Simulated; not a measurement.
# NiH2O2: parallel and opposed starts

Aim: find out whether NiH2O2 carries moments, and which collinear order costs least.

Main program and level: unnamed code; PBEsol with U = 6 eV on Ni d; plane-wave spin-polarised DFT, collinear, default PAW files, self-consistent single point.

Most raw output is cut from this account.

### Step 1. Starting point

Symmetry: P1, No. 1, triclinic system. The conventional cell has a = 3.144 Å, b = 3.147 Å, c = 6.720 Å, α = 86.23°, β = 86.03°, γ = 60.04°. Nearest to Ni lie 6 O at 2.08 to 2.09 Å. H has 1 O at 0.97 Å nearest. Nearest to H lie 1 O at 0.97 Å. O has 1 H at 0.97 Å and 3 Ni at 2.08 to 2.09 Å nearest. Nearest to O lie 1 H at 0.97 Å and 3 Ni at 2.08 to 2.09 Å. Farther neighbours and most contacts between anions are not listed.

### Step 2. Run 1 (ferro +)

The first start has every moment pointing the same way.

input.yaml reads:

```yaml
crystal:
  lattice:
    - [3.1440884611, 0.0, 0.0]
    - [1.5716577583, 2.726441558, 0.0]
    - [0.465655126, 0.2418365762, 6.6999832008]
  atoms:
    - { symbol: Ni, position: [0.112086, 0.8881685, 0.999998], spin: 2.0 }
    - { symbol: H, position: [0.757397, 0.524499, 0.2969675] }
    - { symbol: H, position: [0.471712, 0.246002, 0.702998] }
    - { symbol: O, position: [0.762651, 0.5423005, 0.152602] }
    - { symbol: O, position: [0.459677, 0.235508, 0.847434] }
magnetization:
  spin_polarized: true
kpoints:
  mp_grid: { grid: [8, 8, 4] }
hamiltonian:
  xc: pbesol
  hubbard:
    sites: [{ species: Ni, l: d, u_eff: 6.0 }]
    projectors: ortho-atomic
scf:
  occupations: { method: fermi_dirac, width: 0.02 }
checkpoint:
  write: ground.run
  compress: false
  write_wavefunctions: false
  write_every: 100000
```

Run with:

```bash
$ dft run input.yaml --threads 4 --pin off --max-ram 8192MiB --backend cpu --events-out ev --progress --plain --runs-dir out
```

It took 11 s on 4 threads of Intel Xeon 6975P-C (Granite Rapids), shared host; peak memory 0.69 GiB.

Site moment by atom:

```csv
atom,site moment (μB)
Ni1,1.72
H2,0.00
H3,0.00
O4,0.05
O5,0.05
```

The run ends ferromagnetic, with moments up to 1.72 μB.

### Step 3. Order 2, typed as antiferro q=(0,1/2,0) +−

Wavevectors q are in fractions of the reciprocal vectors of the first cell as typed.

Now an order with opposed moments, at the same cutoff and smearing.

To compare like with like, the orbital state of the lowest run so far is carried over.

This order needs a doubled cell of 10 atoms.

input.yaml reads:

```yaml
crystal:
  lattice:
    - [3.1440884611, 0.0, 0.0]
    - [3.1433155166, 5.452883116, 0.0]
    - [0.465655126, 0.2418365762, 6.6999832008]
  atoms:
    - { symbol: Ni, position: [0.112086, 0.44408425, 0.999998], spin: 2.0 }
    - { symbol: Ni, position: [0.112086, 0.94408425, 0.999998], spin: -2.0 }
    - { symbol: H, position: [0.757397, 0.2622495, 0.2969675] }
    - { symbol: H, position: [0.757397, 0.7622495, 0.2969675] }
    - { symbol: H, position: [0.471712, 0.123001, 0.702998] }
    - { symbol: H, position: [0.471712, 0.623001, 0.702998] }
    - { symbol: O, position: [0.762651, 0.27115025, 0.152602] }
    - { symbol: O, position: [0.762651, 0.77115025, 0.152602] }
    - { symbol: O, position: [0.459677, 0.117754, 0.847434] }
    - { symbol: O, position: [0.459677, 0.617754, 0.847434] }
magnetization:
  spin_polarized: true
kpoints:
  mp_grid: { grid: [8, 4, 4] }
hamiltonian:
  xc: pbesol
  hubbard:
    occupation_matrices:
      a0_more:
        matrix:
          - [0.9978, 0.0, 0.0, 0.0, 0.0]
          - [0.0, 0.9978, 0.0, 0.0, -0.0004]
          - [0.0, 0.0, 0.9978, -0.0004, 0.0]
          - [0.0, 0.0, -0.0004, 0.9972, 0.0]
          - [0.0, -0.0004, 0.0, 0.0, 0.9972]
      a0_less:
        matrix:
          - [0.996, 0.001, -0.0007, -0.0005, 0.0007]
          - [0.001, 0.4532, 0.0003, 0.0007, -0.4095]
          - [-0.0007, 0.0003, 0.4533, -0.4098, 0.0005]
          - [-0.0005, 0.0007, -0.4098, 0.6879, 0.0007]
          - [0.0007, -0.4095, 0.0005, 0.0007, 0.6883]
    sites:
      - { site: 0, l: d, u_eff: 6.0, starting_ns: [{ spin: up, occupation_matrix: a0_more }, { spin: down, occupation_matrix: a0_less }] }
      - { site: 1, l: d, u_eff: 6.0, starting_ns: [{ spin: up, occupation_matrix: a0_less }, { spin: down, occupation_matrix: a0_more }] }
    projectors: ortho-atomic
scf:
  occupations: { method: fermi_dirac, width: 0.02 }
  lower_state_search: "off"
checkpoint:
  write: ground.run
  compress: false
  write_wavefunctions: false
  write_every: 100000
```

It took 25 s on 4 threads; peak memory 0.89 GiB; 96 s of CPU time.

Site moment by atom:

```
atom  site moment (μB)
 Ni1              1.72
 Ni2             -1.72
  H3              0.00
  H4              0.00
  H5              0.00
  H6              0.00
  O7              0.01
  O8             -0.01
  O9             -0.02
 O10              0.02
```

The run ends antiferromagnetic, with moments up to 1.72 μB.

### Step 4. Start 3: ferro +

The density is converged from the given moments; the state reached depends on that start.

An open shell under U can end in several orbital states, so this order is run again from the occupation matrices of the lowest run so far.

input.yaml reads:

```yaml
crystal:
  lattice:
    - [3.1440884611, 0.0, 0.0]
    - [1.5716577583, 2.726441558, 0.0]
    - [0.465655126, 0.2418365762, 6.6999832008]
  atoms:
    - { symbol: Ni, position: [0.112086, 0.8881685, 0.999998], spin: 2.0 }
    - { symbol: H, position: [0.757397, 0.524499, 0.2969675] }
    - { symbol: H, position: [0.471712, 0.246002, 0.702998] }
    - { symbol: O, position: [0.762651, 0.5423005, 0.152602] }
    - { symbol: O, position: [0.459677, 0.235508, 0.847434] }
magnetization:
  spin_polarized: true
kpoints:
  mp_grid: { grid: [8, 8, 4] }
hamiltonian:
  xc: pbesol
  hubbard:
    occupation_matrices:
      a0_more:
        matrix:
          - [0.9978, 0.0, 0.0, 0.0, 0.0]
          - [0.0, 0.9977, 0.0, 0.0, -0.0005]
          - [0.0, 0.0, 0.9977, -0.0005, 0.0]
          - [0.0, 0.0, -0.0005, 0.9971, 0.0]
          - [0.0, -0.0005, 0.0, 0.0, 0.9971]
      a0_less:
        matrix:
          - [0.996, 0.001, -0.0013, -0.0009, 0.0007]
          - [0.001, 0.4521, 0.0003, 0.0007, -0.4096]
          - [-0.0013, 0.0003, 0.4551, -0.4098, 0.0005]
          - [-0.0009, 0.0007, -0.4098, 0.6869, 0.0007]
          - [0.0007, -0.4096, 0.0005, 0.0007, 0.6891]
    sites:
      - { site: 0, l: d, u_eff: 6.0, starting_ns: [{ spin: up, occupation_matrix: a0_more }, { spin: down, occupation_matrix: a0_less }] }
    projectors: ortho-atomic
scf:
  occupations: { method: fermi_dirac, width: 0.02 }
  lower_state_search: "off"
checkpoint:
  write: ground.run
  compress: false
  write_wavefunctions: false
  write_every: 100000
```

The job ended after 12 s (4 threads; peak memory 0.69 GiB).

Site moment by atom:

```
atom  site moment (μB)
 Ni1              1.72
  H2              0.00
  H3              0.00
  O4              0.05
  O5              0.05
```

The run ends ferromagnetic, with moments up to 1.72 μB.

It ends on the same state as the earlier run of this order.

### Step 5. Ranking

Lowest of the starts tried; no proof of the ground state. Ranking, by row:

```
             typed order        final state  order kept  energy over the lowest (meV an atom)  energy (meV a magnetic atom)  largest moment (μB)  net moment (μB a cell)  atoms
antiferro q=(0,1/2,0) +-  antiferromagnetic         yes                                     0                             0                1.715                       0     10
                 ferro +      ferromagnetic         yes                                 0.026                         0.129                1.716                       2      5
```

### Step 6. Outcome

| Item | Value |
| --- | --- |
| lowest state found | antiferromagnetic (typed antiferro q=(0,1/2,0) +−) |
| largest site moment in that state | 1.72 μB |
| net moment a cell in that state | 0 μB |
| next state | ferromagnetic, 0.129 meV a magnetic atom higher |

Of the runs that finished, the antiferromagnetic state from the start «antiferro q=(0,1/2,0) +−» lies lowest, with moments up to 1.72 μB, 0.13 meV a magnetic atom below the next, a ferromagnetic state. The two lowest states lie so close that the mesh, the functional or spin–orbit coupling could swap them. The moments on Ni change by no more than 1 % between the orders, so they keep their size.

What this leaves open: Only 2 distinct collinear end states were compared; further patterns, canted and longer-period orders are not in the ranking. The cell is a computed entry of a database, at its computed volume; whether it is the phase that this substance takes at low temperature was not checked, so the results belong to this structure alone. The program's own search for lower states was off in the run that this rests on.

[Logs and program files are shortened in this print: banners, set-up blocks, solver, clock and traceback lines can be left out without a mark of their own.]

[Logs are printed without paths, hosts, clocks, repeated set-up lines and the standing remarks that a program may print on its own settings, such as how far it seeks lower states.]

[Hosts, paths, dates, database ids (printed as entryN), source tags and the programs' standing remarks are cut or masked in the printed files.]

[Where a cell is said to come from a database of computed structures, the database is the Materials Project.]
